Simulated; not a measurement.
# Be2C (Fm-3m): V_Be-P_C, q = +1, part 2 of 2

Aim: the structure, spin and electronic states of V_Be-P_C in Be2C (Fm-3m) with charge +1. The model is a cell of 81 host atoms with 1 site emptied and P put on another atom's site.

Plane-wave PAW DFT, PBE, LDA and PBEsol; relaxation and single points of a defect supercell at fixed charge in a uniform background.

So far. Step 3 (Single point on the relaxed structure): Under PBE at the first k-point of a 2×2×2 shifted mesh, the highest filled state is spin up, spread over 44 of 80 atoms, and the lowest empty one, 0.04 eV above it, is spin down, spread over 41 of 80 atoms.

**5. Single point, PBEsol**

PBEsol on the same structure is run to see how far the result rests on the functional, though not on the errors that semilocal functionals share.

qp1_M2.pbesol/input.yaml

```yaml
crystal:
  checkpoint: "../qp1_M2.relax.run"
  host: checkpoint
total_charge: 1
basis:
  ecutwfc: 420
  xc_grid: 2
hamiltonian:
  xc: pbesol
kpoints:
  mp_grid: { grid: [1, 1, 1] }
magnetization:
  spin_polarized: true
  initial_magnetization: 2
  spin_locking: { lock_magnetization: hard }
scf:
  occupations: { method: fermi_dirac, width: 0.01 }
  max_iter: 60
output:
  forces: true
  eigenvalues: true
  charged_corrections:
    epsilon: 6.98
    static_epsilon: 14.93
    defect_position: [0.375, 0.541667, 0.375]
checkpoint:
  read: "../qp1_M2.relax.run"
  write: "../qp1_M2.pbesol.run"
  compress: false
  write_wavefunctions: false
  write_every: 100000
```

Launch:

```console
$ dft run input.yaml --threads 2 --pin off --max-ram 3768MiB --backend cpu --events-out ev --progress --plain --runs-dir out
```

Run time: 14 s. Hardware: 2 threads of Arm Neoverse V1, shared host; peak memory 0.95 GiB.

Under PBEsol at the zone centre alone the largest force component on this structure is 0.02 eV/Å. Filled and empty levels lie 0.09 eV apart, against 0.10 eV under PBE at the same k-points.

The largest moments in the atoms' spheres: C41 0.06, C44 0.06, C68 0.06, C15 0.06, C39 0.06, C12 0.06 μB.

Against step 4 (now PBEsol), the absolute moment goes from 2.18 to 2.25 μB.

**6. One more run at this charge**

The first relaxation is repeated from undisplaced atoms, with a change in its input.

qp1_M2.try1/input.yaml

```yaml
crystal:
  lattice:
    - [0.0, 2.16419706, 2.16419706]
    - [2.16419706, 0.0, 2.16419706]
    - [2.16419706, 2.16419706, 0.0]
  atoms:
    - { symbol: Be, position: [0.75, 0.75, 0.75] }
    - { symbol: Be, position: [0.25, 0.25, 0.25] }
    - { symbol: C, position: [0.0, 0.0, 0.0] }
  supercell: [3, 3, 3]
  defects: [{ vacancy: 40 }, { substitution: { at: 50, symbol: P } }]
total_charge: 1
basis:
  ecutwfc: 420
  xc_grid: 2
hamiltonian:
  xc: pbe
kpoints:
  mp_grid: { grid: [1, 1, 1] }
magnetization:
  spin_polarized: true
  initial_magnetization: 2
  spin_locking: { lock_magnetization: hard }
scf:
  occupations: { method: fermi_dirac, width: 0.01 }
  max_iter: 60
output:
  forces: true
  charged_corrections:
    epsilon: 6.98
    static_epsilon: 14.93
    defect_position: [0.375, 0.541667, 0.375]
relax:
  f_tol: 0.02
  max_steps: 40
  escape_saddle: false
```

Elapsed: 65 s, on 2 threads; peak memory 0.94 GiB.

The change under test: symmetric start. Keys that steer the run, such as step limits, occupations and the start, can differ too, as the input shows.

Step by step:

| step | energy less that of the first step (eV) | largest force component (eV/Å) |
| --- | --- | --- |
| 1 | 0.0000 | 2.7230 |
| 2 | -2.0253 | 1.2997 |
| 3 | -2.6440 | 0.5418 |
| 4 | -2.8450 | 0.1841 |
| 5 | -2.8550 | 0.1590 |
| 6 | -2.8698 | 0.0408 |
| 7 | -2.8734 | 0.0086 |

The run keeps the 6 symmetry operations that it works with, so distortions that break them were not tested.

The atoms that moved most (Å):

| atom | dx | dy | dz | length |
| --- | --- | --- | --- | --- |
| Be13 | 0.064 | 0.135 | -0.135 | 0.201 |
| Be10 | -0.135 | -0.064 | -0.135 | 0.201 |
| Be37 | -0.135 | 0.135 | 0.064 | 0.201 |
| Be4 | 0.000 | 0.000 | 0.160 | 0.160 |
| Be28 | 0.160 | 0.000 | 0.000 | 0.160 |
| Be31 | 0.000 | -0.160 | 0.000 | 0.160 |
| Be46 | -0.087 | -0.084 | 0.084 | 0.147 |
| Be23 | 0.084 | -0.084 | -0.087 | 0.147 |

With the change (symmetric start) the relaxation ends 0.000 eV below the first, level with it.

From the caveats of place-levels on the PBE run of this state at a 2×2×2 shifted mesh, each cut to its opening words:

- charge +1 (2 μB): how wide its charge is, is not read beside other atoms or cores, and a band state would take no correction
- charge +1 (2 μB): the host's ions (past the first shell or, of a walk that freed a part, those that it held) aren't shown at rest: they stand up to 0.155 Å off their sites, 2.22 [...]
- charge +1 (2 μB): its sublattices stand up to 0.0065 Å off the host's, which by the two runs' forces adds about +0.02 eV to its energy against the host's, and moves the band [...]
- charge +1 (2 μB): its moments are held at its close (magnetization.spin_locking), by a field of 0.161 eV a Bohr magneton, and its energy and levels are of the state that this [...]

The relaxation ends 36 meV an atom lower, with a largest force component of 0.0086 eV/Å.

**7. Results**

```json
{
 "charge": "+1",
 "total moment": "2.00 μB, locked in the input",
 "energy over the lowest state of this charge, uncorrected": "0.17 eV",
 "energy gained in the first finished relaxation of this state as set up": "4.44 eV, from the randomly displaced start",
 "largest displacement from the ideal sites (PBE)": "0.20 Å",
 "atoms nearest to the centre (PBE)": "P 0.80, Be 1.93, Be 1.94, Be 1.95, C 2.48, C 2.48, Be 2.48, C 2.49, Be 2.49, Be 2.50 Å",
 "highest filled state at the first k-point": "spin up, spread over 44 of 80 atoms",
 "lowest empty state at the first k-point": "0.04 eV above it, spin down, spread over 41 of 80 atoms",
 "largest moment in an atom's sphere": "0.06 μB on C41; 5 others come within a tenth of that"
}
```

In words: At charge +1 the cell relaxes by 4.44 eV from its start (a figure that depends in part on that start) in its first finished relaxation; after the last one (PBE) atoms stand up to 0.20 Å from the ideal sites; at the first k-point the highest filled state is spread over 44 of 80 atoms and the lowest empty one lies 0.04 eV above it. place-levels (PBE) holds charge +1 at 0 μB (lowest) and 2 μB (0.17 eV over the lowest), and puts (+1/0) at 0.00 eV (with band filling) above the valence top, with a gap of 1.17 eV. Another run of this charge, with another spin or start, lies 0.17 eV lower under PBE at a 2×2×2 shifted mesh, a margin that sampling or further relaxation can turn. The energy fell by 4.438 eV from the randomly displaced start; against the sites as typed, Be10 ends farthest off, by 0.20 Å, once the mean shift is taken out. Under PBE at a 2×2×2 shifted mesh the largest force component on this structure is 0.41 eV/Å, so it isn't at rest in these settings. Under PBE the spin or a carrier reads as spread out; as far as it is, those hyperfine couplings shrink as the cell grows and aren't those of a centre alone. With the change (symmetric start) the relaxation ends 0.000 eV below the first, level with it. What this leaves open: PBE makes the gap too small and tends to spread out bound carriers; force components of up to 0.41 eV/Å remain in a run at the final settings.

[Logs are printed without paths, hosts, clocks, repeated set-up lines and the standing remarks that a program may print on its own settings, such as how far it seeks lower states.]

[Hosts, paths, dates, database ids (printed as entryN), source tags and the programs' standing remarks are cut or masked in the printed files.]

[A defect's name tells the site on which it was built; relaxed atoms can leave that site.]

[For some hosts the program warned that the k-mesh of the response run may be too coarse for force constants and the static dielectric constant; such warnings are not shown here.]
